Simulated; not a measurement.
# Cost against accuracy in the optics of PbSe (Clausthalite)

How far do the settings move the optical read-outs of PbSe (Clausthalite)?

Program: an electronic-structure code. Level of theory: DFT, PBE, plane-wave PAW, default files, scalar-relativistic, independent-particle optical response without local fields. Results are calculated unless marked as measured.

### Step 1. Set-up

It takes space group Fm-3m (No. 225, cubic). The conventional cell has a = 6.121 Å, b = 6.121 Å, c = 6.121 Å, α = 90.00°, β = 90.00°, γ = 90.00°. Pb has 6 Se at 3.06 Å nearest. Se has 6 Pb at 3.06 Å nearest. Farther neighbours and most contacts between anions are not listed.

### Step 2. Spectrum

With the density converged, the vertical transitions are summed over the zone.

input.yaml

```yaml
crystal:
  lattice:
    - [0.0, 3.06065, 3.06065]
    - [3.06065, 0.0, 3.06065]
    - [3.06065, 3.06065, 0.0]
  atoms:
    - { symbol: Pb, position: [0.0, 0.0, 0.0] }
    - { symbol: Se, position: [0.5, 0.5, 0.5] }
kpoints:
  mp_grid: { grid: [6, 6, 6] }
scf:
  occupations: { method: gaussian, width: 0.02 }
hamiltonian:
  xc: pbe
  pseudopotentials: { kind: paw }
output:
  optics:
    e_range: [0, 20]
    de: 0.05
    sigma: 0.1
    nscf_kmesh: { grid: [10, 10, 10] }
    bands: { spectra_wanted_up_to: 20 }
```

Launch:

```bash
$ dft run input.yaml --threads 4 --pin off --max-ram 8192MiB --backend cpu --events-out ev --progress --plain --runs-dir out
```

Numbers of over 12 decimals in the logs are rounded to 6 here.

Output:

```text
[...]
Crystal: 2 atoms, lattice volume = 57.342 Å³
Basis set: ecut = 420 eV, 1139 PW (Γ)
Bands: 19, of which v1, the nominal top of the filled ones, is band 15 counted from 1 (14 counted from 0)
[...]
Space group: Fm-3m (ITA 225), of the structure as read, at distance tolerance 3.9e-5 Å
k-points: 16 of 216
[...]
preconditioner: auto → none  [insulator: Δε(μ)=0.288 eV  Ē_g=15.328 eV  σ=0.020 eV  W_gap=1.00  n_scr=14 (ndim 8)  ℏωp=21.9 eV  f_vac=0.019  D(μ)=0.00/eV (n_scr^D=0)  ε∞_Penn≈3.0]
[...]
SCF 1 converged in 10 iterations: F = -17376.605996 eV  dr2 = 3.51e-14
[...]
SCF converged after 10 iterations
Free energy (F): -17376.605996 eV
[...]
Fermi energy:    9.175880 eV
[...]
(head of the table of spectra)
# eps_inf(xx yy zz) = 22.884218 22.884218 22.884218
# eps_inf_bands = all
# eps_inf_summed_bands(xx yy zz) = 22.824425 22.824425 22.824425
# eps_inf_completed(xx yy zz) = 22.884218 22.884218 22.884218
# k_sum = mesh_cells
# eps2_relative_error = 0.0029
# eps_inf_relative_error = 0.0037
# f_sum_n_eff(xx yy zz) = 19.577675 19.577675 19.577675 of n_electrons = 30.000000
# f_sum_n_eff_momentum_only(xx yy zz) = 13.081991 13.081991 13.081991
# n_bands = 45
# n_bands_set_by = photon_energy
# valid_up_to_ev = 29.499908
# evaluated_top_ev = 81.050000
# all_electron_strengths = true
# band_completion = completed
# lanczos_steps = 6
# wanted_up_to_ev = 20.000000
# change_inside_cells = 0.0005 (estimated)
```

It took 9 s on 4 threads of Arm Neoverse V1, shared host; peak memory 0.81 GiB; 33 s of CPU time.

This step gave:

```
electronic dielectric constant ε∞, mean over x, y and z (by symmetry where fewer were run)                                                          : 22.88
absorption onset, first axis (α over 10⁴ cm⁻¹, or the direct gap if that lies higher)                                                               : 0.5419 eV
main peak of Im epsilon, first axis                                                                                                                 : 2.546 eV
centre of weight of the strongest loss peak in the window                                                                                           : 14.91 eV
photocurrent from vertical transitions in a film 500 nm thick on a perfect mirror (two passes), AM1.5G, no front reflection, all carriers collected : 64.36 mA/cm²
least direct gap on the mesh                                                                                                                        : 0.2874 eV
bands summed                                                                                                                                        : 45
spectra valid up to                                                                                                                                 : 29.50 eV
program's estimate of the k-sum error in Im epsilon                                                                                                 : 0.29 %
electrons in the f-sum                                                                                                                              : 19.58
```

The Im ε, any direction has structure finer than the step of the table below, so its rows give means over 1 eV, whole bins alone (the curve runs from 0 to 20 eV). Peaks (eV: height): 2.5: 52.8.

Table of Im ε, any direction by photon energy; means over each step:

```csv
photon energy (eV),"Im ε, any direction"
1,4.89
2,27.5
3,29.3
4,8.75
5,3.56
6,2.59
7,3.11
8,3.79
9,2.42
10,2.04
11,1.53
12,1.15
13,0.811
14,0.463
15,0.345
16,0.323
17,0.310
18,0.503
19,0.623
```

### Step 3. Functional r2SCAN

r2SCAN is a meta-GGA; through the kinetic-energy density it tends to open gaps somewhat over a GGA.

This step: DFT, r2SCAN, plane-wave PAW, default files, scalar-relativistic, independent-particle optical response without local fields.

Edit input.yaml of step 2 so:

```diff
@@ -13,3 +13,3 @@
 hamiltonian:
-  xc: pbe
+  xc: r2scan
   pseudopotentials: { kind: paw }
```

Output:

```text
[...]
Crystal: 2 atoms, lattice volume = 57.342 Å³
Basis set: ecut = 500 eV, 1459 PW (Γ), exchange–correlation on 128×128×128 points (64 copies of the dense FFT grid, shifted against one another)
Bands: 19, of which v1, the nominal top of the filled ones, is band 15 counted from 1 (14 counted from 0)
[...]
k-points: 16 of 216
[...]
SCF 1 converged in 8 iterations: F = -17400.327867 eV  dr2 = 3.12e-12
[...]
SCF converged after 8 iterations
Free energy (F): -17400.327867 eV
[...]
Fermi energy:    9.177146 eV
[...]
(head of the table of spectra)
# eps_inf(xx yy zz) = 17.622963 17.622963 17.622963
# eps_inf_bands = all
# eps_inf_summed_bands(xx yy zz) = 17.566400 17.566400 17.566400
# eps_inf_completed(xx yy zz) = 17.622963 17.622963 17.622963
# k_sum = mesh_cells
# eps2_relative_error = 0.0030
# eps_inf_relative_error = 0.0037
# f_sum_n_eff(xx yy zz) = 20.540011 20.540011 20.540011 of n_electrons = 30.000000
# f_sum_n_eff_momentum_only(xx yy zz) = 12.500783 12.500783 12.500783
# n_bands = 45
# n_bands_set_by = photon_energy
# valid_up_to_ev = 30.711558
# evaluated_top_ev = 83.400000
# all_electron_strengths = true
# band_completion = completed
# lanczos_steps = 7
# wanted_up_to_ev = 20.000000
# change_inside_cells = 0.0005 (estimated)
```

Wall time 17 s (4 threads); peak memory 0.96 GiB; 66 s of CPU time.

This step gave:

| Property | Result |
| --- | --- |
| electronic dielectric constant ε∞, mean over x, y and z (by symmetry where fewer were run) | 17.62 |
| absorption onset, first axis (α over 10⁴ cm⁻¹, or the direct gap if that lies higher) | 0.8440 eV |
| main peak of Im epsilon, first axis | 2.904 eV |
| centre of weight of the strongest loss peak in the window | 15.53 eV |
| photocurrent from vertical transitions in a film 500 nm thick on a perfect mirror (two passes), AM1.5G, no front reflection, all carriers collected | 55.52 mA/cm² |
| least direct gap on the mesh | 0.5732 eV |
| spectra valid up to | 30.71 eV |
| program's estimate of the k-sum error in Im epsilon | 0.3 % |
| electrons in the f-sum | 20.54 |

The runs together. Im ε against photon energy; read off at these points:

```csv
photon energy (eV),base run,functional r2SCAN
0.00,0,0
0.50,1.66,0.0647
1.00,4.33,1.52
1.50,10.9,4.39
2.00,24.7,11.9
2.50,52.2,28.7
2.90,29.1,44.3
3.00,24.0,42.8
3.50,14.7,17.8
4.00,8.16,12.0
4.50,4.95,6.89
5.00,3.42,4.46
5.50,2.80,3.14
6.00,2.46,2.76
6.50,2.69,2.33
7.00,4.20,2.59
7.50,2.92,3.92
8.00,4.76,2.75
8.50,2.94,4.48
9.00,2.13,2.69
9.50,2.17,2.21
10.00,2.15,2.14
10.50,1.75,2.2
11.00,1.56,1.78
11.50,1.35,1.53
12.00,1.15,1.37
12.50,0.946,1.18
13.00,0.831,1.00
13.50,0.613,0.867
14.00,0.448,0.695
14.50,0.390,0.489
15.00,0.348,0.424
15.50,0.312,0.372
16.00,0.333,0.337
16.50,0.325,0.327
17.00,0.319,0.332
17.50,0.317,0.317
18.00,0.507,0.274
18.50,0.649,0.366
19.00,0.650,0.511
19.50,0.507,0.695
20.00,0.464,0.618
```

ε∞ goes from 22.9 to 17.6, the least direct gap goes from 0.287 to 0.573 eV, the onset goes from 0.542 to 0.844 eV and the main peak goes from 2.55 to 2.90 eV, at 1.9 times the base run's time.

### Step 4. Functional LDA

Another local or semilocal functional on the same cell shows how much of the result is the choice of functional.

This step: DFT, LDA, plane-wave PAW, default files, scalar-relativistic, independent-particle optical response without local fields.

Edit input.yaml of step 3 so:

```diff
@@ -13,3 +13,3 @@
 hamiltonian:
-  xc: r2scan
+  xc: lda
   pseudopotentials: { kind: paw }
```

Output:

```text
[...]
Crystal: 2 atoms, lattice volume = 57.342 Å³
Basis set: ecut = 420 eV, 1139 PW (Γ)
Bands: 19, of which v1, the nominal top of the filled ones, is band 15 counted from 1 (14 counted from 0)
[...]
k-points: 16 of 216
[...]
SCF 1 converged in 10 iterations: F = -16986.645850 eV  dr2 = 1.02e-13
[...]
SCF converged after 10 iterations
Free energy (F): -16986.645850 eV
[...]
Fermi energy:    8.750952 eV
[...]
(head of the table of spectra)
# eps_inf(xx yy zz) = 26.313572 26.313572 26.313572
# eps_inf_bands = all
# eps_inf_summed_bands(xx yy zz) = 26.253597 26.253597 26.253597
# eps_inf_completed(xx yy zz) = 26.313572 26.313572 26.313572
# k_sum = mesh_cells
# eps2_relative_error = 0.0025
# eps_inf_relative_error = 0.0037
# f_sum_n_eff(xx yy zz) = 19.553670 19.553670 19.553670 of n_electrons = 30.000000
# f_sum_n_eff_momentum_only(xx yy zz) = 13.105467 13.105467 13.105467
# n_bands = 45
# n_bands_set_by = photon_energy
# valid_up_to_ev = 29.488678
# evaluated_top_ev = 81.150000
# all_electron_strengths = true
# band_completion = completed
# lanczos_steps = 6
# wanted_up_to_ev = 20.000000
# change_inside_cells = 0.0005 (estimated)
```

The job ended after 19 s (4 threads; peak memory 0.8 GiB).

Numbers from this step:

| Item | Value |
| --- | --- |
| electronic dielectric constant ε∞, mean over x, y and z (by symmetry where fewer were run) | 26.31 |
| absorption onset, first axis (α over 10⁴ cm⁻¹, or the direct gap if that lies higher) | 0.4279 eV |
| main peak of Im epsilon, first axis | 2.424 eV |
| centre of weight of the strongest loss peak in the window | 14.83 eV |
| photocurrent from vertical transitions in a film 500 nm thick on a perfect mirror (two passes), AM1.5G, no front reflection, all carriers collected | 66.32 mA/cm² |
| least direct gap on the mesh | 0.1844 eV |
| spectra valid up to | 29.49 eV |
| program's estimate of the k-sum error in Im epsilon | 0.25 % |
| electrons in the f-sum | 19.55 |

The runs together. Im ε against photon energy; read off at these points:

```csv
photon energy (eV),base run,functional LDA
0.00,0,0
0.50,1.66,2.65
1.00,4.33,6.15
1.50,10.9,14.0
2.00,24.7,33.4
2.40,47.7,56.6
2.50,52.2,54.7
3.00,24.0,20.5
3.50,14.7,13.1
4.00,8.16,7.21
4.50,4.95,4.48
5.00,3.42,3.12
5.50,2.80,2.77
6.00,2.46,2.36
6.50,2.69,2.73
7.00,4.20,3.69
7.50,2.92,3.34
8.00,4.76,4.46
8.50,2.94,2.80
9.00,2.13,2.07
9.50,2.17,2.13
10.00,2.15,2.1
10.50,1.75,1.72
11.00,1.56,1.53
11.50,1.35,1.31
12.00,1.15,1.12
12.50,0.946,0.936
13.00,0.831,0.821
13.50,0.613,0.639
14.00,0.448,0.439
14.50,0.390,0.378
15.00,0.348,0.342
15.50,0.312,0.310
16.00,0.333,0.330
16.50,0.325,0.333
17.00,0.319,0.331
17.50,0.317,0.375
18.00,0.507,0.598
18.50,0.649,0.722
19.00,0.650,0.597
19.50,0.507,0.490
20.00,0.464,0.462
```

ε∞ goes from 22.9 to 26.3, the least direct gap goes from 0.287 to 0.184 eV, the onset goes from 0.542 to 0.428 eV and the main peak goes from 2.55 to 2.42 eV, at 2.1 times the base run's time.

### Step 5. Functional PBEsol

The cell stays as it is, so only the potential changes with the functional.

This step: DFT, PBEsol, plane-wave PAW, default files, scalar-relativistic, independent-particle optical response without local fields.

Edit input.yaml of step 4 so:

```diff
@@ -13,3 +13,3 @@
 hamiltonian:
-  xc: lda
+  xc: pbesol
   pseudopotentials: { kind: paw }
```

Output:

```text
[...]
Crystal: 2 atoms, lattice volume = 57.342 Å³
Basis set: ecut = 420 eV, 1139 PW (Γ)
Bands: 19, of which v1, the nominal top of the filled ones, is band 15 counted from 1 (14 counted from 0)
[...]
k-points: 16 of 216
[...]
SCF 1 converged in 8 iterations: F = -17180.218531 eV  dr2 = 4.75e-12
[...]
SCF converged after 8 iterations
Free energy (F): -17180.218531 eV
[...]
Fermi energy:    8.968435 eV
[...]
(head of the table of spectra)
# eps_inf(xx yy zz) = 25.196567 25.196567 25.196567
# eps_inf_bands = all
# eps_inf_summed_bands(xx yy zz) = 25.136318 25.136318 25.136318
# eps_inf_completed(xx yy zz) = 25.196567 25.196567 25.196567
# k_sum = mesh_cells
# eps2_relative_error = 0.0024
# eps_inf_relative_error = 0.0037
# f_sum_n_eff(xx yy zz) = 19.508706 19.508706 19.508706 of n_electrons = 30.000000
# f_sum_n_eff_momentum_only(xx yy zz) = 13.089096 13.089096 13.089096
# n_bands = 45
# n_bands_set_by = photon_energy
# valid_up_to_ev = 29.422580
# evaluated_top_ev = 81.100000
# all_electron_strengths = true
# band_completion = completed
# lanczos_steps = 6
# wanted_up_to_ev = 20.000000
# change_inside_cells = 0.0005 (estimated)
```

Run time: 19 s. Hardware: 4 threads; peak memory 0.8 GiB.

Read-outs, printed or worked out from the files:

```
electronic dielectric constant ε∞, mean over x, y and z (by symmetry where fewer were run)                                                          : 25.20
absorption onset, first axis (α over 10⁴ cm⁻¹, or the direct gap if that lies higher)                                                               : 0.4454 eV
main peak of Im epsilon, first axis                                                                                                                 : 2.482 eV
centre of weight of the strongest loss peak in the window                                                                                           : 14.85 eV
photocurrent from vertical transitions in a film 500 nm thick on a perfect mirror (two passes), AM1.5G, no front reflection, all carriers collected : 66.05 mA/cm²
least direct gap on the mesh                                                                                                                        : 0.2008 eV
spectra valid up to                                                                                                                                 : 29.42 eV
program's estimate of the k-sum error in Im epsilon                                                                                                 : 0.24 %
electrons in the f-sum                                                                                                                              : 19.51
```

The Im ε has structure finer than the step of the table below, so its rows give means over 1 eV, whole bins alone (the curve runs from 0 to 20 eV). Peaks (eV: height): base run 2.5: 52.8; functional PBEsol 2.5: 54.5.

The runs together. Im ε against photon energy; means over each step:

```csv
photon energy (eV),base run,functional PBEsol
1,4.89,6.30
2,27.5,31.4
3,29.3,27.4
4,8.75,8.25
5,3.56,3.48
6,2.59,2.69
7,3.11,3.26
8,3.79,3.75
9,2.42,2.33
10,2.04,1.98
11,1.53,1.48
12,1.15,1.11
13,0.811,0.790
14,0.463,0.448
15,0.345,0.336
16,0.323,0.319
17,0.310,0.316
18,0.503,0.551
19,0.623,0.603
```

ε∞ goes from 22.9 to 25.2, the least direct gap goes from 0.287 to 0.201 eV, the onset goes from 0.542 to 0.445 eV and the main peak goes from 2.55 to 2.48 eV, at 2.1 times the base run's time.

### Step 6. Spin-orbit coupling

Does spin-orbit coupling matter here? It needs spinor wave functions, so it costs several times more.

This step: DFT, PBE, plane-wave PAW, default files, with spin-orbit coupling, independent-particle optical response without local fields.

Edit input.yaml of step 5 so:

```diff
@@ -13,4 +13,7 @@
 hamiltonian:
-  xc: pbesol
-  pseudopotentials: { kind: paw }
+  xc: pbe
+  pseudopotentials: { kind: paw_fr }
+magnetization:
+  noncollinear: true
+  spin_orbit: true
 output:
```

Output:

```text
[...]
Crystal: 2 atoms, lattice volume = 57.342 Å³
Basis set: ecut = 420 eV, 1139 PW (Γ)
Bands: 38, of which v1, the nominal top of the filled ones, is band 30 counted from 1 (29 counted from 0)
[...]
k-points: 16 of 216
[...]
SCF 1 converged in 9 iterations: F = -17415.278785 eV  dr2 = 2.48e-12
[...]
SCF converged after 9 iterations
Magnetization: |M| = 0.0000 μB,  M = (+0.0000, +0.0000, +0.0000) μB
[...]
Free energy (F): -17415.278785 eV
[...]
Fermi energy:    8.914885 eV
[...]
(head of the table of spectra)
# eps_inf(xx yy zz) = 39.734701 39.734701 39.734701
# eps_inf_bands = all
# eps_inf_summed_bands(xx yy zz) = 39.672239 39.672239 39.672239
# eps_inf_completed(xx yy zz) = 39.734701 39.734701 39.734701
# k_sum = mesh_cells
# eps2_relative_error = 0.0039
# eps_inf_relative_error = 0.0077
# f_sum_n_eff(xx yy zz) = 19.311147 19.311147 19.311147 of n_electrons = 30.000000
# f_sum_n_eff_momentum_only(xx yy zz) = 13.034300 13.034300 13.034300
# n_bands = 89
# n_bands_set_by = photon_energy
# valid_up_to_ev = 29.723098
# evaluated_top_ev = 81.100000
# all_electron_strengths = true
# band_completion = completed
# lanczos_steps = 6
# wanted_up_to_ev = 20.000000
# change_inside_cells = 0.0005 (estimated)
```

Elapsed: 75 s, on 4 threads; peak memory 1.9 GiB; 4.8 min of CPU time.

This step gave:

| Quantity | Value |
| --- | --- |
| electronic dielectric constant ε∞, mean over x, y and z (by symmetry where fewer were run) | 39.73 |
| absorption onset, first axis (α over 10⁴ cm⁻¹, or the direct gap if that lies higher) | 0.1989 eV |
| main peak of Im epsilon, first axis | 2.294 eV |
| centre of weight of the strongest loss peak in the window | 14.86 eV |
| photocurrent from vertical transitions in a film 500 nm thick on a perfect mirror (two passes), AM1.5G, no front reflection, all carriers collected | 68.94 mA/cm² |
| least direct gap on the mesh | 0.1974 eV |
| bands summed | 89 |
| spectra valid up to | 29.72 eV |
| program's estimate of the k-sum error in Im epsilon | 0.39 % |
| electrons in the f-sum | 19.31 |

(Continued in part 2 of 2.)

[Logs are printed without paths, hosts, clocks, repeated set-up lines and the standing remarks that a program may print on its own settings, such as how far it seeks lower states.]

[Hosts, paths, dates, database ids (printed as entryN), source tags and the programs' standing remarks are cut or masked in the printed files.]
